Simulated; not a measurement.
System: ZrBrN (layers cut from the bulk crystal).

The cell holds 12 atoms: 4 Br, 4 Zr and 4 N. Its edges and angles: a = 3.635 Å, b = 3.635 Å, c = 55.800 Å, α = 90.0°, β = 90.0°, γ = 120.0°. It derives from ZrBrN. Regions: layer 1, 6 atoms (2 Br, 2 Zr and 2 N); layer 2, 6 atoms (2 Br, 2 Zr and 2 N). Vacuum lies along c.

```xyz
12
Lattice="3.6347 0.0000 0.0000 -1.8174 3.1478 0.0000 0.0000 0.0000 55.8000" Properties=species:S:1:pos:R:3
Br    1.4955    1.2351   19.7397
Zr    3.3128    0.1858   21.7240
N    -0.3219    2.2843   22.1561
N     3.3128    0.1858   23.8894
Zr   -0.3219    2.2843   24.3213
Br    1.4955    1.2351   26.2988
Br    3.3128    0.1858   29.5012
Zr   -0.3219    2.2843   31.4787
N     1.4955    1.2351   31.9106
N    -0.3219    2.2843   33.6439
Zr    1.4955    1.2351   34.0760
Br    3.3128    0.1858   36.0603
```

The structure was relaxed with PBE-D3(BJ). At the settings of the band run the largest force is still 0.12 eV/Å. The runs that relaxed it are not among those shown. PAW set soft_2, made with PBE.

Gaps computed with an electronic-structure code without a self-energy: PBE 1.56 eV, PBE+SOC 1.54 eV and HSE06 2.46 eV.

Q: What gap should G0W0 on PBE give (6×6×1 mesh, 437 empty bands, screening to 45 eV, default PAW files)?

About 2.59 eV: on its mesh the run moves the gap from 1.56 eV by +1.03 eV. Among the scalar-relativistic levels given, HSE06 is nearest (−0.13 eV). Bands and cutoff are finite, so the gap is not at the basis limit. The miss can reach some tenths of an eV and take either sign; the mesh is an error of its own. The mesh in the plane is coarse for a sheet; gap and any exciton binding can still move on denser ones. The many-body steps are scalar-relativistic: spin-orbit coupling is not in them.

Measured cost of this study's runs, whether or not they are used above (ZrBrN, 12 atoms, k-mesh 6×6×1, cutoff 420 eV), all on 4 threads of Arm Neoverse V1, shared host:

| run | level | empty bands | screening cutoff | frequencies | wall time |
| --- | --- | --- | --- | --- | --- |
| SCF and bands | PBE | – | – | – | 16 s |
| G0W0 | PBE | 437 | 45 eV | contour deformation | 7.3 min |
| SCF and bands | HSE06 | – | – | – | 6.2 min |
| SCF and bands | PBE, spin-orbit | – | – | – | 90 s |

[Paths, hosts, dates, memory and timing lines, banners, echoed tables and standing remarks are left out of the program output.]

[Logs are printed without paths, hosts, clocks, repeated set-up lines and the standing remarks that a program may print on its own settings, such as how far it seeks lower states.]

[Runs of the session that timed out or met a known fault of the program may be left out.]

[Cells called generated may have been cut or substituted from an entry of the Crystallography Open Database or the Materials Project.]

[Hosts, paths, dates, database ids (printed as entryN), source tags and the programs' standing remarks are cut or masked in the printed files.]
